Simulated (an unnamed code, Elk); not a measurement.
# Optical response of a layer of PbO2 (model structure), part 2 of 2

Aim: how much light one layer of PbO2 (model structure) absorbs, and at which energies. The cell was made here by substitution or stacking, whether or not such a phase is known. The cell is first relaxed with the unnamed code.

Elk 11.2.3 (patched build); DFT, PBE, all-electron APW+lo, Dirac cores, scalar-relativistic bands, independent-particle optical response without local fields.

So far: The starting structure; Relaxation.

## (3) Ground state

First the ground state: is it a metal or has it a gap?

This step: DFT, PBE, all-electron APW+lo, Dirac cores, scalar-relativistic bands, ground state (Elk 11.2.3 (patched build)).

The cell differs from the one that the last finished run ended in (c 27.956 → 18.031 Å).

Contents of elk.in:

```
tasks
  0
  120

xctype
  20

nempty
  30

lorbcnd
  .true.

rgkmax
  7.0

swidth
  0.0018375

maxscl
  100

epsengy
  1e-05

sppath
  './'

avec
  6.450137400574 -0.000000005671 0.000000000000
  3.225068705198 5.585982843961 0.000000000000
  0.000000000000 0.000000000000 34.073173028808

atoms
  2
  'Pb.in'
  1
  0.333333333333 0.333333333333 0.500000000000   0.000 0.000 0.000
  'O.in'
  2
  0.000000000000 1.000000000000 0.441104628000   0.000 0.000 0.000
  0.666666666667 0.666666666667 0.558895372000   0.000 0.000 0.000

ngridk
  19 19 1
```

The run is started by

```console
OMP_NUM_THREADS=4 elk
```

Numbers of over 12 decimals in the logs are rounded to 6 here.

Log:

```text
┌─────────────────────────┐
│ Elk code version 11.2.3 │
└─────────────────────────┘

All units are atomic (Hartree, Bohr, etc.)

┌─────────────────────────────────────────────────┐
│ Ground-state run starting from atomic densities │
└─────────────────────────────────────────────────┘

Lattice vectors :
   6.450137401     -0.5671000000E-08   0.000000000
   3.225068705       5.585982844       0.000000000
   0.000000000       0.000000000       34.07317303

Reciprocal lattice vectors :
  0.9741165054     -0.5624064278       0.000000000
  0.9889422965E-09   1.124812854      -0.000000000
  -0.000000000       0.000000000      0.1844027060

Unit cell volume      :    1227.668584
Brillouin zone volume :   0.2020498175

Muffin-tin inner radius fraction :   0.1000000000E-01

Nuclei treated as point charges

Species : 1 (Pb)
 parameters loaded from : Pb.in
 name : lead
 nuclear charge    :   -82.00000000
 electronic charge :    82.00000000
 atomic mass :    377702.4943
 muffin-tin radius :    2.544509365
 number of radial points in muffin-tin :   1393
 inner part over the whole radius :   0.9912958399E-02
 number on inner part of muffin-tin    :    998
 approximate nuclear radius :   0.1047603524E-03
 number of mesh points to nuclear radius :    529
 atomic positions (lattice), magnetic fields (Cartesian) :
  1 :   0.00000000  0.00000000  0.00000000    0.00000000  0.00000000  0.00000000

Species : 2 (O)
 parameters loaded from : O.in
 name : oxygen
 nuclear charge    :   -8.000000000
 electronic charge :    8.000000000
 atomic mass :    29165.12205
 muffin-tin radius :    1.635756020
 number of radial points in muffin-tin :    593
 inner part over the whole radius :   0.9765090598E-02
 number on inner part of muffin-tin    :    406
 approximate nuclear radius :   0.5115538663E-04
 number of mesh points to nuclear radius :    174
 atomic positions (lattice), magnetic fields (Cartesian) :
  1 :  -0.33333333 -0.33333333 -0.05889537    0.00000000  0.00000000  0.00000000
  2 :   0.33333333  0.33333333  0.05889537    0.00000000  0.00000000  0.00000000

Total number of atoms per unit cell :    3
Total muffin-tin volume :    105.6751106
 ratio of muffin-tin to unit cell volume :   0.8607788123E-01

Spin treatment :
 spin-unpolarised

Number of Bravais lattice symmetries :   24
Number of crystal symmetries         :   12
Crystal has inversion symmetry
Real symmetric eigensolver will be used

k-point grid :     19    19     1
k-point offset :    0.000000000       0.000000000       0.000000000
k-point set is reduced with full crystal symmetry group
Total number of k-points :       40

Muffin-tin radius times maximum |G+k| :    7.000000000
 using average radius
Maximum |G+k| for APW functions       :    3.610715735
Maximum (1/2)|G+k|²                   :    6.518634059
Maximum |G| for potential and density :    12.00000000
Constant for pseudocharge density :    8
 order of it for each species :   15  15
 order of it for pair densities of each species (exact exchange by exxq0 0: 15) :   15   5
Radial integration step length :    1

G-vector grid sizes :     25    25   135
Number of G-vectors :    35963

Maximum angular momentum used for
 APW functions            :    8
 outer part of muffin-tin :    6
 inner part of muffin-tin :    2

Total nuclear charge    :   -98.00000000
Total core charge       :    72.00000000
Total valence charge    :    26.00000000
Total excess charge     :    0.000000000
Total electronic charge :    98.00000000

Effective Wigner radius, rₛ :    1.440750633

Number of empty states         :     90
Total number of valence states :    104
Total number of core states    :     72

Conduction state local-orbitals added automatically
Third-order local-orbitals added for an l without core states : F
Total number of local-orbitals :    172

Exchange-correlation functional :     20     0     0
 Perdew-Burke-Ernzerhof, Phys. Rev. Lett. 77, 3865 (1996)
 gradient requirement :    1
 generalised gradient approximation (GGA)

Smearing type :    3
 Fermi-Dirac
Smearing width :   0.1837500000E-02
Effective electronic temperature (K) :    580.2366081

Mixing type :    3
 Broyden mixing, J. Phys. A: Math. Gen. 17, L317 (1984)

Kohn-Sham potential initialised from atomic data

┌──────────────────────────────┐
│ Self-consistent loop started │
└──────────────────────────────┘

┌─────────────────┐
│ Loop number : 1 │
└─────────────────┘

Energies :
 Fermi                       :    -0.290200
 sum of occupied eigenvalues :     -13054.291175802
 electron kinetic            :      24520.343713858
 core electron kinetic       :      24358.035242564
 Coulomb                     :     -45191.691110758
 Coulomb potential           :     -37053.612093293
 nuclear-nuclear             :      1991.8420568732
 electron-nuclear            :     -57319.581974678
 Hartree                     :      10136.048807047
 Madelung                    :     -26664.885064111
 xc potential                :     -521.02279636747
 exchange                    :     -402.13692739122
 correlation                 :     -5.599254
 electron entropic           :    -0.45474126319627E-11
 total energy                :     -21079.083578665

Density of states at Fermi energy :   0.5448683984E-07
 (states/Hartree/unit cell)

Estimated indirect band gap :   0.9268171189E-01
 from k-point 10 to k-point 1
Estimated direct band gap   :   0.9723337101E-01
 at k-point 1

Charges :
 core                        :    72.00000000
 valence                     :    26.00000000
 interstitial                :    3.608206382
 muffin-tins (core leakage)
  species : 1 (Pb)
   atom 1                    :    79.21211250     (  0.4243104798E-02)
  species : 2 (O)
   atom 1                    :    7.589840558     ( -0.2043007741E-06)
   atom 2                    :    7.589840558     ( -0.2043007741E-06)
 total in muffin-tins        :    94.39179362
 total calculated charge     :    97.99215572
 total charge                :    98.00000000
 error                       :   0.7844281243E-02

┌─────────────────┐
│ Loop number : 2 │
└─────────────────┘

Energies :
 Fermi                       :    -0.287727
 sum of occupied eigenvalues :     -13054.397531225
 electron kinetic            :      24520.070144650
 core electron kinetic       :      24357.762550832
 Coulomb                     :     -45191.753509058
 Coulomb potential           :     -37053.261049141
 nuclear-nuclear             :      1991.8420568732
 electron-nuclear            :     -57320.055604918
 Hartree                     :      10136.460038987
 Madelung                    :     -26665.122984488
 xc potential                :     -521.20662673439
 exchange                    :     -402.12779868937
 correlation                 :     -5.599493
 electron entropic           :    -0.45508510921993E-11
 total energy                :     -21079.410655863

Density of states at Fermi energy :   0.5449240254E-07
 (states/Hartree/unit cell)

Estimated indirect band gap :   0.9142669405E-01
 from k-point 10 to k-point 1
Estimated direct band gap   :   0.9607636264E-01
 at k-point 1

Charges :
 core                        :    72.00000000
 valence                     :    26.00000000
 interstitial                :    3.618930614
 muffin-tins (core leakage)
  species : 1 (Pb)
   atom 1                    :    79.22602914     (  0.4234862905E-02)
  species : 2 (O)
   atom 1                    :    7.577520125     ( -0.2042062368E-06)
   atom 2                    :    7.577520125     ( -0.2042062368E-06)
 total in muffin-tins        :    94.38106939
 total calculated charge     :    97.99217481
 total charge                :    98.00000000
 error                       :   0.7825185394E-02

RMS change in Kohn-Sham potential (target) :    1.121435090     (  0.1000000000E-05)
Absolute change in total energy (target)   :   0.3270771989     (  0.1000000000E-04)

[... 12 loops left out ...]

┌──────────────────┐
│ Loop number : 15 │
└──────────────────┘

Energies :
 Fermi                       :    -0.171635
 sum of occupied eigenvalues :     -13053.306508727
 electron kinetic            :      24520.200565239
 core electron kinetic       :      24356.740565462
 Coulomb                     :     -45191.891048247
 Coulomb potential           :     -37040.635977868
 nuclear-nuclear             :      1991.8420568732
 electron-nuclear            :     -57332.850205040
 Hartree                     :      10149.117099920
 Madelung                    :     -26671.573059313
 xc potential                :     -532.87109609761
 exchange                    :     -401.79578962867
 correlation                 :     -5.607474
 electron entropic           :    -0.11904826498607E-07
 total energy                :     -21079.093746228

Density of states at Fermi energy :   0.2406496059E-03
 (states/Hartree/unit cell)

Estimated indirect band gap :   0.4736595082E-01
 from k-point 35 to k-point 1
Estimated direct band gap   :   0.6072403425E-01
 at k-point 1

Charges :
 core                        :    72.00000000
 valence                     :    26.00000000
 interstitial                :    3.948784333
 muffin-tins (core leakage)
  species : 1 (Pb)
   atom 1                    :    79.75496564     (  0.3967829618E-02)
  species : 2 (O)
   atom 1                    :    7.148125015     ( -0.2022147219E-06)
   atom 2                    :    7.148125015     ( -0.2022147219E-06)
 total in muffin-tins        :    94.05121567
 total calculated charge     :    97.99285428
 total charge                :    98.00000000
 error                       :   0.7145721805E-02

RMS change in Kohn-Sham potential (target) :   0.9371451253E-07 (  0.1000000000E-05)
Absolute change in total energy (target)   :   0.5303598300E-05 (  0.1000000000E-04)

Convergence targets achieved

┌──────────────────┐
│ Loop number : 16 │
└──────────────────┘

Energies :
 Fermi                       :    -0.171635
 sum of occupied eigenvalues :     -13053.306509924
 electron kinetic            :      24520.200563054
 core electron kinetic       :      24356.740562019
 Coulomb                     :     -45191.891045993
 Coulomb potential           :     -37040.635975704
 nuclear-nuclear             :      1991.8420568732
 electron-nuclear            :     -57332.850202668
 Hartree                     :      10149.117099802
 Madelung                    :     -26671.573058141
 xc potential                :     -532.87109727521
 exchange                    :     -401.79578962738
 correlation                 :     -5.607474
 electron entropic           :    -0.11904827174361E-07
 total energy                :     -21079.093746156

Density of states at Fermi energy :   0.2406496209E-03
 (states/Hartree/unit cell)

Estimated indirect band gap :   0.4736595078E-01
 from k-point 35 to k-point 1
Estimated direct band gap   :   0.6072403603E-01
 at k-point 1

Charges :
 core                        :    72.00000000
 valence                     :    26.00000000
 interstitial                :    3.948784263
 muffin-tins (core leakage)
  species : 1 (Pb)
   atom 1                    :    79.75496566     (  0.3967829424E-02)
  species : 2 (O)
   atom 1                    :    7.148125037     ( -0.2022144536E-06)
   atom 2                    :    7.148125037     ( -0.2022144536E-06)
 total in muffin-tins        :    94.05121574
 total calculated charge     :    97.99285428
 total charge                :    98.00000000
 error                       :   0.7145721771E-02

┌──────────────────────────────┐
│ Self-consistent loop stopped │
└──────────────────────────────┘

Warning : core states of species 1 leak from the muffin-tin :   0.3967829424E-02

Warning : the occupied levels lie far from the species files' linearisation energy :   0.4275417479

Wrote STATE.OUT
```

Read-outs, printed or worked out from the files:

- total energy: -21079 Ha
- Fermi energy: -4.670 eV
- DOS at the Fermi level: 8.84e-6 states/eV/cell
- gap on the k-mesh: 1.289 eV
- direct gap on the mesh: 1.652 eV

There is a gap, 1.29 eV on this mesh (points off the mesh can give less), so no carriers' term is needed.

## (4) Independent particles

With the density converged, the vertical transitions are summed over the zone.

This step: DFT, PBE, all-electron APW+lo, Dirac cores, scalar-relativistic bands, independent-particle optical response without local fields (Elk 11.2.3 (patched build)).

elk.in, as its differences from that of step 3:

```diff
@@ -1,4 +1,7 @@
 tasks
-  0
-  120
+  121
+
+optcomp
+  1 1
+  3 3
 
@@ -17,9 +20,7 @@
 swidth
-  0.0018375
+  0.0036749
 
-maxscl
-  100
-
-epsengy
-  1e-05
+wplot
+  400 100 0
+  0.0 0.55124
```

The run is started by

```console
OMP_NUM_THREADS=4 elk
```

Log:

```text
┌─────────────────────────────────┐
│ Elk code version 11.2.3 started │
└─────────────────────────────────┘

Info(readinput): the functional depends on the density's gradient
 muffin-tin radial points multiplied by    2.00000
 (not where nrmtscf is given)

┌────────────────────┐
│ Current task : 121 │
└────────────────────┘
Info(checkmt): changed muffin-tin radius of species 1 (Pb) from   2.8000 to   2.5445
Info(checkmt): changed muffin-tin radius of species 2 (O) from   1.8000 to   1.6358

Info(findsymcrys): atomic basis shift (lattice) :
  0.6666666667      0.6666666667      0.5000000000
See GEOMETRY.OUT for new atomic positions

Info(dielectric):
 dielectric tensor written to EPSILON_ij.OUT
 optical conductivity written to SIGMA_ij.OUT
 for components
  i = 1, j = 1
  i = 3, j = 3

┌──────────────────┐
│ Elk code stopped │
└──────────────────┘
```

Numbers from this step:

```
static polarisability along x : 2.129 Å
strongest absorbance peak     : 6.855 eV
peak absorbance               : 16.31 %
```

Values under the direct gap are tails of Lorentzian lines. Table of absorbance of the free sheet, E ∥ x by photon energy; read off at these points:

| photon energy (eV) | absorbance of the free sheet, E ∥ x (%) |
| --- | --- |
| 0.00 | 0 |
| 0.50 | 0.00419 |
| 1.00 | 0.0205 |
| 1.50 | 0.0794 |
| 2.00 | 0.530 |
| 2.50 | 2.51 |
| 3.00 | 4.41 |
| 3.50 | 4.49 |
| 4.00 | 3.31 |
| 4.50 | 4.13 |
| 5.00 | 4.56 |
| 5.50 | 6.52 |
| 5.85 | 11.1 |
| 6.00 | 10.1 |
| 6.50 | 10.6 |
| 6.86 | 16.3 |
| 7.00 | 14.4 |
| 7.50 | 4.47 |
| 7.69 | 5.73 |
| 8.00 | 3.16 |
| 8.50 | 2.86 |
| 9.00 | 3.41 |
| 9.50 | 2.60 |
| 10.00 | 4.12 |
| 10.50 | 4.71 |
| 11.00 | 6.33 |
| 11.44 | 8.11 |
| 11.50 | 7.89 |
| 12.00 | 5.47 |
| 12.50 | 4.29 |
| 13.00 | 4.89 |
| 13.50 | 5.63 |
| 14.00 | 6.12 |
| 14.50 | 4.67 |

The Im polarisability per area, E ∥ x has structure finer than the step of the table below, so its rows give means over 0.5 eV, whole bins alone (the curve runs from 0 to 15.0 eV). Peaks (eV: height): 2.62: 2.59, 2.92: 2.59, 3.41: 2.29, 5.85: 3.37, 6.86: 4.50, 11.44: 1.21.

Values under the direct gap are tails of Lorentzian lines. Table of Im polarisability per area, E ∥ x by photon energy; means over each step:

| photon energy (eV) | Im polarisability per area, E ∥ x (Å) |
| --- | --- |
| 0.5 | 0.0133 |
| 1.0 | 0.0331 |
| 1.5 | 0.101 |
| 2.0 | 0.412 |
| 2.5 | 1.60 |
| 3.0 | 2.04 |
| 3.5 | 1.79 |
| 4.0 | 1.54 |
| 4.5 | 1.47 |
| 5.0 | 1.51 |
| 5.5 | 2.44 |
| 6.0 | 2.93 |
| 6.5 | 2.85 |
| 7.0 | 3.42 |
| 7.5 | 1.38 |
| 8.0 | 0.758 |
| 8.5 | 0.648 |
| 9.0 | 0.581 |
| 9.5 | 0.470 |
| 10.0 | 0.709 |
| 10.5 | 0.758 |
| 11.0 | 0.941 |
| 11.5 | 1.08 |
| 12.0 | 0.727 |
| 12.5 | 0.575 |
| 13.0 | 0.604 |
| 13.5 | 0.688 |
| 14.0 | 0.674 |
| 14.5 | 0.557 |

Re polarisability per area, E ∥ x against photon energy:

| photon energy (eV) | Re polarisability per area, E ∥ x (Å) |
| --- | --- |
| 0.0 | 2.13 |
| 0.5 | 2.16 |
| 1.0 | 2.27 |
| 1.5 | 2.52 |
| 2.0 | 2.89 |
| 2.5 | 3.64 |
| 3.0 | 1.73 |
| 3.5 | 1.11 |
| 4.0 | 1.44 |
| 4.5 | 1.25 |
| 5.0 | 1.36 |
| 5.5 | 2.12 |
| 6.0 | 0.489 |
| 6.5 | 0.922 |
| 7.0 | -2.04 |
| 7.5 | -1.56 |
| 8.0 | -0.778 |
| 8.5 | -0.602 |
| 9.0 | -0.428 |
| 9.5 | -0.0579 |
| 10.0 | 0.0475 |
| 10.5 | 0.0451 |
| 11.0 | 0.218 |
| 11.5 | -0.365 |
| 12.0 | -0.355 |
| 12.5 | -0.313 |
| 13.0 | -0.167 |
| 13.5 | -0.195 |
| 14.0 | -0.343 |
| 14.5 | -0.296 |

## (5) Summary of results

| Item | Value |
| --- | --- |
| static polarisability along x | 2.13 Å |
| strongest absorbance peak | 6.85 eV |
| peak absorbance | 16.3 % |

**Reading.** At this level (PBE, independent particles) the PbO2 sheet has a static in-plane polarisability of 2.13 Å and absorbs 1.1 % of green light at normal incidence. In the base run the highest peak of the absorbance is 16.3 % of normally incident light, at 6.85 eV (E ∥ x, up to 15 eV). On the mesh the gap is 1.29 eV and the least direct gap 1.65 eV, so on this mesh the band edges lie at different points. Excitons and phonon-assisted transitions are missing, and so are local fields; PBE gaps are as a rule too small, which pulls the onset down and the polarisability up, while the missing spin-orbit coupling works the other way with such heavy atoms. Spin-orbit coupling is left out although heavy atoms are present. The sum runs over mesh points, so small or evenly spaced maxima can still be ripples of the mesh. In the base run the cell is 18.0 Å high, and the in-plane polarisability is (ε − 1) times that height over 4π; a run in another cell uses its own height. The mesh misses the corner K of the hexagonal zone, so gaps read from it can be too wide where band edges lie there. Besides steps told in other documents, this task had 3 steps that ran out of time; those not told in a step above aren't shown.

[Machine, clock and banner lines and Python warnings are left out of the logs.]

[Logs are printed without paths, hosts, clocks, repeated set-up lines and the standing remarks that a program may print on its own settings, such as how far it seeks lower states.]

[Hosts, paths, dates, database ids (printed as entryN), source tags and the programs' standing remarks are cut or masked in the printed files.]
